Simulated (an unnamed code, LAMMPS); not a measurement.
# Amorphous Zn25Hg15S40 (80 atoms) under strain: runs compared

Aim: relax amorphous Zn25Hg15S40 (80 atoms), then change its volume to read the bulk modulus from the stress.

Computed with the unnamed code: Kohn-Sham DFT, PBE, PAW (set soft_1), plane waves.

## Step 1: The cell as built

The cell holds 80 atoms: 25 Zn, 15 Hg and 40 S. Its edges and angles: a = 12.129 Å, b = 12.129 Å, c = 12.129 Å, α = 90.0°, β = 90.0°, γ = 90.0°. 80 atoms (25 Zn, 15 Hg, 40 S) placed at random at 5.51 g/cm³, melted at 2500 K for 10 ps at fixed volume with the Stillinger-Weber II-VI potential (Zhou et al., Phys. Rev. B 88, 085309 (2013)). Quenched from 2500 K to 300 K at 3 K/ps and fixed volume, held 5 ps, then minimised at fixed cell.

What the set-up can't give: The quench rate of 3 K/ps far exceeds what a furnace or splat quench reaches, so expect more defects and frozen-in strain than in a real sample. The starting topology of bonds comes from the classical model, and needn't be the one that DFT or experiment would give. The Brillouin zone is sampled at Γ only. No spin–orbit coupling is included, so levels derived from the heavy atoms are approximate.

## Step 2: The reference run

The reference is a single point at the end of the relaxation.

Every strained cell starts from the geometry of this run, and its atoms are relaxed with the cell held.

Its input, with most atom lines left out:

```yaml
crystal:
  lattice:
    - [12.25865, -0.65638, 0.36018]
    - [-0.65638, 12.38303, 0.74079]
    - [0.36018, 0.74079, 13.14648]
  atoms:
    - { symbol: Zn, position: [0.69689, 0.85267, 0.45943] }
    - { symbol: Zn, position: [0.83521, 0.52214, 0.76312] }
    - { symbol: Zn, position: [0.68906, 0.14453, 0.56638] }
    - { symbol: Zn, position: [0.94908, 0.01648, 0.49564] }
    - { symbol: Zn, position: [0.26938, 0.06348, 0.29527] }
    - { symbol: Zn, position: [0.32347, 0.9661, 0.05019] }
    - { symbol: Zn, position: [0.64144, 0.31348, 0.35398] }
    [... atom lines 8 to 80 left out ...]
kpoints:
  mp_grid: { grid: [1, 1, 1] }
hamiltonian:
  xc: pbe
  pseudopotentials: { kind: paw, paw: { folder: soft_1 } }
scf:
  occupations: { method: gaussian, width: 0.05 }
output:
  forces: true
  stress: true
  populations: true
  dos:
    method: { smearing: { sigma: 0.15 } }
    de: 0.1
    projected: { site_lists: { Hg: [Hg], S: [S], Zn: [Zn] } }
  eigenvalues: true
  write_density: true
  write_potential: true
  volumetric_format: npy
  elf: true
```

- free energy per atom: -4079.0567 eV/atom
- r.m.s. force component: 0.00914 eV/Å
- pressure: -0.01303 GPa

Filled and empty levels are parted by 1.27 eV (at Γ alone); a semilocal functional tends to put such gaps too low. In a disordered cell it changes from sample to sample, and tail or defect levels can set it.

## Step 3: The runs

Each row is one run, on 4 threads of Arm Neoverse V1, shared host. The free energy is the program's total, comparable only between runs with the same functional, potentials and atoms.

| run | atoms | outcome | ionic steps, all passes | free energy (eV) | time | host memory (GiB) |
| --- | --- | --- | --- | --- | --- | --- |
| Single point at the start | 80 | converged | - | -326310.861 | 49 s | 2.6 |
| Cell and atoms relaxed | 80 | converged | 56 | -326324.534 | 33 min | 2.9 |
| Single point at the relaxed geometry | 80 | converged | - | -326324.534 | 58 s | 2.9 |
| Volume -3 % | 80 | converged | 5 | -326324.388 | 3.2 min | 2.9 |
| Volume +3 % | 80 | converged | 10 | -326324.497 | 6 min | 3.0 |
| Volume -6 % | 80 | converged | 8 | -326323.949 | 4.3 min | 2.8 |
| Volume +6 % | 80 | cut at the time limit | 11 | -326324.269 | 7 min | 3.0 |

In some runs the program notes that the exchange-correlation potential is rough where the density is thin and the SCF threshold is loose for the stress.

## Step 4: Pressure against volume

Atoms are relaxed at each volume, in the scaled cell.

```
volume change (%)  volume (Å³/atom)  energy change (meV/atom)  pressure (GPa)  largest move on relaxing (Å)  bonds  gap (eV)
               -6            23.280                      7.31            1.68                          0.53    148                1.26
               -3            24.023                      1.83            0.81                          0.14    142                1.27
               +0            24.766                      0.00           -0.01                             -    140                1.27
               +3            25.509                      0.46           -0.45                          0.68    137                1.33
```

## Step 5: Findings

The bulk modulus, from the slope of pressure against ln V over the three points nearest the relaxed volume, is 21.0 GPa; a quadratic over all points gives a pressure derivative of about 10. The count of bonds runs from 137 to 148 over the series, so at some points contacts cross the cutoffs. At -6 % and +3 % some atom moved by over 0.5 Å on relaxing, so those points may sit in another local minimum. The curvature of the energy over the same three points gives 16.5 GPa instead, so stress and energy disagree and the modulus is uncertain by that much. The gap goes from 1.26 eV at the smallest volume to 1.33 eV at the largest, +0.7 eV per unit of ln V by a straight line, not monotonically (lowest 1.26, highest 1.33 eV), on the run's k-points.

Caveats: Strains are finite and relaxations stop at the force tolerance of the input, which can leave moduli too stiff; they are those of a static cell at zero temperature. Volumes are changed with the cell's shape held, so in an anisotropic solid the modulus lies over the one under free hydrostatic load. The program notes that the SCF threshold of the relaxations is loose for the stress.

The DFT runs together took 56 min of wall time.

[Logs are printed without paths, hosts, clocks, repeated set-up lines and the standing remarks that a program may print on its own settings, such as how far it seeks lower states.]

[Hosts, paths, dates, database ids (printed as entryN), source tags and the programs' standing remarks are cut or masked in the printed files.]
